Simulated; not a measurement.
# Bi_Al (−1) in a 80-atom cell of Al2O3 (R-3c), part 2 of 2

One charge state (−1) of a substitutional impurity in Al2O3 (R-3c), run in a cell of 80 host atoms with 1 Al taken out and 1 Bi put in.

Plane-wave PAW DFT, PBEsol; relaxation and single points of a defect supercell at fixed charge in a uniform background.

So far: The structure; Relaxing the atoms, PBEsol.

## 3. Single point on the relaxed structure

Level of this step: plane-wave PAW DFT, PBEsol; single point of a charged defect supercell on the structure relaxed with PBEsol; PAW set soft_1.

The relaxed structure is kept and the sampling changed to a 2×2×2 shifted mesh. This run also reports how far each state near the gap is spread, and the spin density at the nuclei.

The sampling is now a 2×2×2 shifted mesh.

Contents of qm1_M1.point/input.yaml:

```yaml
crystal:
  checkpoint: "../qm1_M1.relax.run"
  host: checkpoint
total_charge: -1
basis:
  ecutwfc: 420
  xc_grid: 2
hamiltonian:
  xc: pbesol
  pseudopotentials: { kind: paw, paw: { folder: soft_1 }, xc_functional: pbe }
kpoints:
  mp_grid: { grid: [2, 2, 2], shift: [0.5, 0.5, 0.5] }
magnetization:
  spin_polarized: true
  initial_magnetization: 1
  spin_locking: { lock_magnetization: hard }
scf:
  occupations: { method: fermi_dirac, width: 0.01 }
  max_iter: 100
output:
  forces: true
  eigenvalues: true
  charged_corrections:
    epsilon: [3.29, 3.29, 3.26]
    static_epsilon: [9.66, 9.66, 11.75]
    defect_position: [0.426023, 0.426023, 0.426023]
  eigenstates: { localisation: true }
  populations: true
  efg: {}
  band_densities: [{ bands: [v1, v1] }, { bands: [c1, c1] }]
  write_density: true
  write_potential: true
  volumetric_format: npy
  elf: true
checkpoint:
  read: "../qm1_M1.relax.run"
  write: "../qm1_M1.point.run"
  compress: false
  write_wavefunctions: false
  write_every: 100000
```

On the command line:

```
$ dft run input.yaml --threads 4 --pin off --max-ram 7536MiB --backend cpu --events-out ev --progress --plain --runs-dir out
```

Numbers of over 12 decimals in the logs are rounded to 6 here.

Log:

```text
[...]
Warning: the atoms were moved onto the symmetric positions of the space group found under crystal.symmetry.tolerance 1.0e-5 (fractional; [...]
Warning: checkpoint.read: the run can stay near the saved state's solution: 67 site(s) moved relative to the saved geometry (max |Δs| = 6.292e-6 fractional); [...]
crystal.checkpoint: the structure is that of <dir>, a `relax` run, at its step 9: its result, under pbesol at a charge of -1 e; 80 atoms read, 0 with a starting moment; crystal.structure_sha256 for this input is
Bi: output.efg is read without spin–orbit coupling, which moves field gradients at and beside such atoms by some per cent and up to a factor of two; PAW files take it under magnetization.noncollinear and magnetization.spin_orbit
[...]
Crystal: 80 atoms, lattice volume = 684.717 Å³
Basis set: ecut = 420 eV, 13355 PW (Γ), exchange–correlation on 144×144×144 points (8 copies of the dense FFT grid, shifted against one another)
Bands: 279, of which v1, the nominal top of the filled ones, is band 199 counted from 1 (198 counted from 0)
Symmetry: 3 space group operations
[...]
k-points: 2 of 8 (time reversal used)
[...]
Starting moments: Σ|m| = 1 μB on 80 of 80 sites; this step starts from the density that it was given
[...]
SCF iter   7: F=-55529.085166 eV  HF=-55529.085166 eV  |F-HF|=1.99e-9  |Δ(HF+E_count)|=   7.59e-9  Δρ=5.95e-7 (↑5.91e-7 ↓5.95e-7)  dr2=6.74e-9  dr2_m=7.30e-11  M=1.000 μB ∫|m|=1.053 μB  ethr=9.34e-12  ⟨swp⟩=7.0  Hψ=5226  notcnv=0
SCF 1 converged in 7 iterations: F = -55529.085166 eV  dr2 = 6.74e-9
[...]
SCF converged after 7 iterations
Stability checked in part: among states of this total moment the steps that led to this state did not find it unstable. No probe was made; neither looks for a lower state of another moment (fixed_total_moment; see scf.lower_state_search)
Magnetization: 1.0000 μB (199.0000 up, 198.0000 down)
Absolute magnetization: 1.0580 μB (∫|ρ↑−ρ↓|, with the PAW one-centre terms)
[...]
Per-site moments (μB) at R_I (Å): [(-0.000607456, 0.789170), (0.110761, 0.880195), (6.727763125747205e-5, 0.766479), [... 77 left out ...]
Free energy (F): -55529.085166 eV
[...]
Internal energy: -55529.085166 eV  (E = F + TS)
E sigma→0 (E₀):  -55529.085166 eV
Fermi energy:    13.625602 (↑ 13.915286, ↓ 11.922137) eV
[...]
--- Forces (eV/Å), atoms counted from 1 ---
  atom   1  Al     0.00000000     0.00000000     0.04904726
  atom   2  Bi    -0.00000000     0.00000000     0.02385589
  [... 15 atoms left out ...]
  atom  18  O      0.01072886    -0.04254694    -0.04237845
  [... 1 atom left out ...]
  atom  20  O      0.01067303    -0.03121235     0.01965354
  [... 4 atoms left out ...]
  atom  25  O     -0.04221116     0.01198200    -0.04237845
  atom  26  O     -0.03236720     0.00636306     0.01965354
  [... 6 atoms left out ...]
  atom  33  Al     0.03036241     0.01479679     0.01794333
  [... 13 atoms left out ...]
  atom  47  O      0.03148230     0.03056494    -0.04237845
  [... 1 atom left out ...]
  atom  49  O      0.02169417     0.02484929     0.01965354
  [... 13 atoms left out ...]
  atom  63  Al    -0.00236681    -0.03369301     0.01794333
  [... 17 atoms left out ...]
  max |Σ_I F_I| component: 3.83e-6 eV/Å
--- PAW observables at the nuclei: V_zz in 10²¹ V/m², potentials from the cell's mean, atoms counted from 1 ---
  atom   1  Al V_zz =    +0.527064   η = 0.0000   by run symmetry: allowed
            electrostatic potential = -1232.283520 V   contact ρ = 10081.494391 e/Å³   contact ρ_s (e/Å³): all electrons -0.027569, valence -0.028075
  atom   2  Bi V_zz =  -143.708628   η = 0.0000   by run symmetry: allowed
[...]
atom  18  O  V_zz =    -4.799118   η = 0.7633   by run symmetry: allowed
[...]
atom  20  O  V_zz =    +3.686235   η = 0.8450   by run symmetry: allowed
[...]
atom  25  O  V_zz =    -4.799118   η = 0.7633   by run symmetry: allowed
[...]
atom  26  O  V_zz =    +3.686235   η = 0.8450   by run symmetry: allowed
[...]
atom  33  Al V_zz =    +0.907895   η = 0.8001   by run symmetry: allowed
[...]
atom  47  O  V_zz =    -4.799118   η = 0.7633   by run symmetry: allowed
[...]
atom  49  O  V_zz =    +3.686235   η = 0.8450   by run symmetry: allowed
[...]
atom  63  Al V_zz =    +0.907895   η = 0.8001   by run symmetry: allowed
[...]
F Makov-Payne    = n/a  (the rows are of the electrons' constant alone; dft place-levels tells what screens the charge)
[...]
--- Band table (eV) ---
[...]
[... further k-points left out ...]
--- Löwdin populations: 80 sites ---
  site symbol       q [e]    m [muB]
     0     Al      1.7845    -0.0004
     1     Bi     13.7966     0.6337
  [... 15 atoms left out ...]
    17      O      6.8048     0.0407
  [... 1 atom left out ...]
    19      O      6.7894     0.0110
  [... 4 atoms left out ...]
    24      O      6.8048     0.0407
    25      O      6.7894     0.0110
  [... 6 atoms left out ...]
    32     Al      1.7696     0.0017
  [... 13 atoms left out ...]
    46      O      6.8048     0.0407
  [... 1 atom left out ...]
    48      O      6.7894     0.0110
  [... 13 atoms left out ...]
    62     Al      1.7696     0.0017
  [... 17 atoms left out ...]
  spilling = 0.007953 (of n_electrons = 397.000000)
--- Band densities, each state counted as filled ---
  window                                       electrons  max residual (eV)  cut levels
  bands: [v1, v1]                    1.000000 + 1.000000             1.2e-4           0
  bands: [c1, c1]                    1.000000 + 1.000000             2.1e-4           0
```

Run time: 99 s. Hardware: 4 threads of Intel Xeon Platinum 8259CL at 2.50GHz (Skylake/Cascade Lake), shared host; peak memory 3.7 GiB; 5.2 min of CPU time.

Under PBEsol at a 2×2×2 shifted mesh the largest force component on this structure is 0.06 eV/Å.

From eigenstates.tsv, first k-point; energies on the run's zero. The participation number counts the atoms that a state is spread over, of 80; bands count from 0.

```tsv
spin	band	energy (eV)	occupation	participation	largest share on	share
down	192	7.926	1.00	16.6	O18	0.12
down	193	7.926	1.00	29.0	O76	0.08
down	194	7.944	1.00	21.1	O76	0.10
down	195	8.107	1.00	12.7	O18	0.15
down	196	8.183	1.00	13.4	O18	0.14
down	197	9.720	1.00	7.1	Bi2	0.21
down	198	13.913	0.00	7.6	Bi2	0.33
down	199	14.555	0.00	60.5	Bi2	0.07
down	200	15.283	0.00	8.0	Bi2	0.30
down	201	15.284	0.00	7.9	Bi2	0.30
down	202	15.946	0.00	75.8	Bi2	0.02
up	193	7.909	1.00	32.8	O76	0.07
up	194	7.918	1.00	23.9	O76	0.08
up	195	8.058	1.00	17.1	O18	0.12
up	196	8.132	1.00	15.7	O18	0.13
up	197	9.595	1.00	7.1	Bi2	0.20
up	198	13.271	1.00	5.6	Bi2	0.39
up	199	14.493	0.00	77.4	Bi2	0.02
up	200	15.119	0.00	7.6	Bi2	0.31
up	201	15.119	0.00	7.7	Bi2	0.31
up	202	15.921	0.00	76.3	O16	0.02
up	203	16.675	0.00	55.3	Al73	0.03
```

Under PBEsol at the first k-point of a 2×2×2 shifted mesh, the highest filled state is spin up, spread over 6 of 80 atoms, and the lowest empty one, 0.64 eV above it, is spin down, spread over 8 of 80 atoms.

Valence electrons by atom (Löwdin), nearest atoms first, with the excess over far atoms of the same element, which can also hold differences between inequivalent host sites (the log counts sites from 0):

```tsv
atom	distance from the centre (Å)	electrons	excess
Bi2	0.58	13.797	-
O25	2.15	6.805	0.025
O47	2.16	6.805	0.025
O18	2.16	6.805	0.025
O26	2.28	6.789	0.010
O20	2.28	6.789	0.010
O49	2.28	6.789	0.010
Al1	2.51	1.785	0.033
```

The largest moments in the atoms' spheres: Bi2 0.11, O25 0.04, O47 0.04, O18 0.04, O57 0.03, O65 0.03 μB.

Contact couplings A = (2/3) μ0 ge μB gN μN ρs / (2S h), for each element's most abundant magnetic isotope:

```tsv
atom	isotope	distance from the centre (Å)	contact spin density (e/Å³)	A (MHz)
Bi2	209Bi	0.58	-1.02	-110.2
O38	17O	3.44	0.679	-61.0
O57	17O	3.44	0.679	-61.0
O65	17O	3.44	0.679	-61.0
O18	17O	2.16	0.616	-55.4
O25	17O	2.15	0.616	-55.4
O47	17O	2.16	0.616	-55.4
Al73	27Al	3.79	0.0756	13.1
Al12	27Al	5.10	0.0753	13.0
Al22	27Al	5.10	0.0753	13.0
```

Spin density in the ac plane at fractional y = 0.426, through the centre, with atoms of Bi and O and Al within 0.45 Å of it.

Ten even steps from '_' (0.00 e/Å³) to '@' (0.12 e/Å³), each cell a mean:
```
__________________________________________________________
__________________________________________________________
__________________________________________________________
__________________________________________________________
__________________________________________________________
__________________________________________________________
__________________________..::____________________________
____________..______________::--..________________________
______________________......______________________________
______________________..--==--..__________________________
________________..::____..++##++--..______________________
________________::==--____::==%%**--..____________________
________________..==##==--==----**==::____________________
__________________::##@@**++::__::--::____________________
____________________--##@@**::____....____________________
______________________::++**++::__________________________
__________________________..::::..________________________
__________________________________________________________
__________________________..--::__________________________
______________________________::..________________________
__________________________________________________________
__________________________________________________________
__________________________________________________________
__________________________________________________________
```
Columns run along a (10.3 Å), rows up along c (10.3 Å). Atoms in or near the plane, at fractional coordinates: Bi at (0.45, 0.45), O at (0.03, 0.22), O at (0.28, 0.13), Al at (0.43, 0.93), O at (0.02, 0.72), O at (0.23, 0.67), Al at (0.93, 0.43), O at (0.53, 0.20), O at (0.77, 0.13), Al at (0.92, 0.93), O at (0.53, 0.73), O at (0.78, 0.62).

ELF in the ac plane at fractional y = 0.426, through the centre, with atoms of Bi and O and Al within 0.45 Å of it. It is the smooth field of the valence electrons, not physical close to the nuclei.

Values, 13 rows by 16 columns, each cell a mean:
```
0.28 0.18 0.15 0.56 0.49 0.20 0.04 0.05 0.23 0.14 0.15 0.54 0.45 0.17 0.04 0.06
0.11 0.14 0.08 0.34 0.70 0.42 0.11 0.07 0.11 0.17 0.10 0.44 0.74 0.41 0.10 0.07
0.40 0.08 0.29 0.46 0.30 0.18 0.29 0.62 0.40 0.08 0.06 0.16 0.29 0.20 0.30 0.65
0.77 0.39 0.45 0.80 0.76 0.35 0.34 0.76 0.78 0.46 0.15 0.63 0.73 0.36 0.37 0.77
0.77 0.71 0.24 0.61 0.76 0.58 0.15 0.35 0.71 0.74 0.24 0.57 0.77 0.76 0.31 0.41
0.13 0.22 0.11 0.10 0.25 0.28 0.32 0.38 0.29 0.24 0.13 0.13 0.50 0.78 0.61 0.09
0.16 0.07 0.21 0.37 0.16 0.35 0.28 0.22 0.42 0.26 0.15 0.32 0.20 0.20 0.20 0.09
0.20 0.20 0.16 0.63 0.60 0.25 0.41 0.24 0.32 0.34 0.15 0.56 0.66 0.35 0.06 0.03
0.16 0.09 0.07 0.23 0.53 0.27 0.18 0.32 0.39 0.29 0.09 0.22 0.57 0.39 0.18 0.33
0.69 0.24 0.10 0.41 0.42 0.16 0.39 0.64 0.50 0.18 0.12 0.44 0.42 0.17 0.35 0.75
0.79 0.70 0.21 0.68 0.81 0.66 0.27 0.72 0.77 0.67 0.21 0.69 0.80 0.66 0.25 0.67
0.46 0.58 0.22 0.30 0.71 0.80 0.47 0.21 0.65 0.71 0.28 0.31 0.72 0.80 0.48 0.13
0.07 0.06 0.10 0.16 0.19 0.49 0.49 0.11 0.08 0.12 0.10 0.12 0.20 0.51 0.46 0.11
```
Columns run along a (10.3 Å), rows up along c (10.3 Å). Atoms in or near the plane, at fractional coordinates: Bi at (0.45, 0.45), O at (0.03, 0.22), O at (0.28, 0.13), Al at (0.43, 0.93), O at (0.02, 0.72), O at (0.23, 0.67), Al at (0.93, 0.43), O at (0.53, 0.20), O at (0.77, 0.13), Al at (0.92, 0.93), O at (0.53, 0.73), O at (0.78, 0.62).

ELF of down spins in the ac plane at fractional y = 0.426, through the centre, with atoms of Bi and O and Al within 0.45 Å of it. It is the smooth field of the valence electrons, not physical close to the nuclei.

Ten even steps from '0' (0.01) to '9' (0.83), each cell a mean:
```
33101465310000121002554200001
23310478752000033102687530000
02210158863100012211489741000
10000124752123111100158741232
52002443221257731000112321368
96115998511379984101354212589
99514999961279998402799831599
99942798994138999822799983269
89961379985113799841599897215
35541025653221145531158999510
00010000123444311110013799720
10001321024323531001211145411
22102564214411243103553210000
23211588522432134202687530000
02210379841234345311489852000
11100136851112455310158842122
52000012221233222100112421367
97200255311478863001454211589
99721589972379998413799841489
99951499996249989822799994159
89972279899414899951489897215
25652026999720378851148999510
00110001489840012310013699610
10001221124521000001211135311
```
Columns run along a (10.3 Å), rows up along c (10.3 Å). Atoms in or near the plane, at fractional coordinates: Bi at (0.45, 0.45), O at (0.03, 0.22), O at (0.28, 0.13), Al at (0.43, 0.93), O at (0.02, 0.72), O at (0.23, 0.67), Al at (0.93, 0.43), O at (0.53, 0.20), O at (0.77, 0.13), Al at (0.92, 0.93), O at (0.53, 0.73), O at (0.78, 0.62).

From the caveats of place-levels on the PBEsol run of this state at a 2×2×2 shifted mesh, each cut to its opening words:

- charge −1 (1 μB): its alignment with the host at atomic sites is doubtful: the mean over the far sites moves by -0.1186 eV from their farther parts to their nearer, more than [...]
- charge −1 (1 μB): its displacements don't fall off away from the defect: farther atoms stand 0.022 Å off the host's places

## 4. Summary of results

```json
{"charge": "−1", "total moment": "1.00 μB, locked in the input", "energy gained in the first finished relaxation of this state as set up": "12.63 eV, from the randomly displaced start", "largest displacement from the ideal sites": "0.57 Å", "neighbours of Bi2": "O 2.13, O 2.13, O 2.13, O 2.58, O 2.58, O 2.58 Å", "correction by place-levels, image charge and alignment (PBEsol)": "-0.19 eV", "move of Bi2 off its site": "0.57 Å", "highest filled state at the first k-point": "spin up, spread over 6 of 80 atoms", "lowest empty state at the first k-point": "0.64 eV above it, spin down, spread over 8 of 80 atoms", "largest contact hyperfine coupling": "-110 MHz (209Bi, Bi2)"}
```

At charge −1 the cell relaxes by 12.63 eV from its start (a figure that depends in part on that start) in its first finished relaxation; after the last one (PBEsol) atoms stand up to 0.57 Å from the ideal sites; at the first k-point the highest filled state is spread over 6 of 80 atoms and the lowest empty one lies 0.64 eV above it. place-levels (PBEsol) holds charge −1 at 1 μB, and puts (0/−1) at 5.97 eV above the valence top, with a gap of 6.04 eV. The energy fell by 12.629 eV from the randomly displaced start; against the sites as typed, Bi2 ends farthest off, by 0.57 Å, once the mean shift is taken out. Against a neutral run at the same places, place-levels reads the difference in charge as narrow (0.87 Å where it is widest against the cell, wide from 1.36 Å); the carrier so read can be that of either run. What this leaves open: PBEsol makes the gap too small and tends to spread out bound carriers; spin–orbit coupling, which can matter with heavy atoms, is left out.

[Logs are printed without paths, hosts, clocks, repeated set-up lines and the standing remarks that a program may print on its own settings, such as how far it seeks lower states.]

[Hosts, paths, dates, database ids (printed as entryN), source tags and the programs' standing remarks are cut or masked in the printed files.]

[A defect's name tells the site on which it was built; relaxed atoms can leave that site.]

[For some hosts the program warned that the k-mesh of the response run may be too coarse for force constants and the static dielectric constant; such warnings are not shown here.]
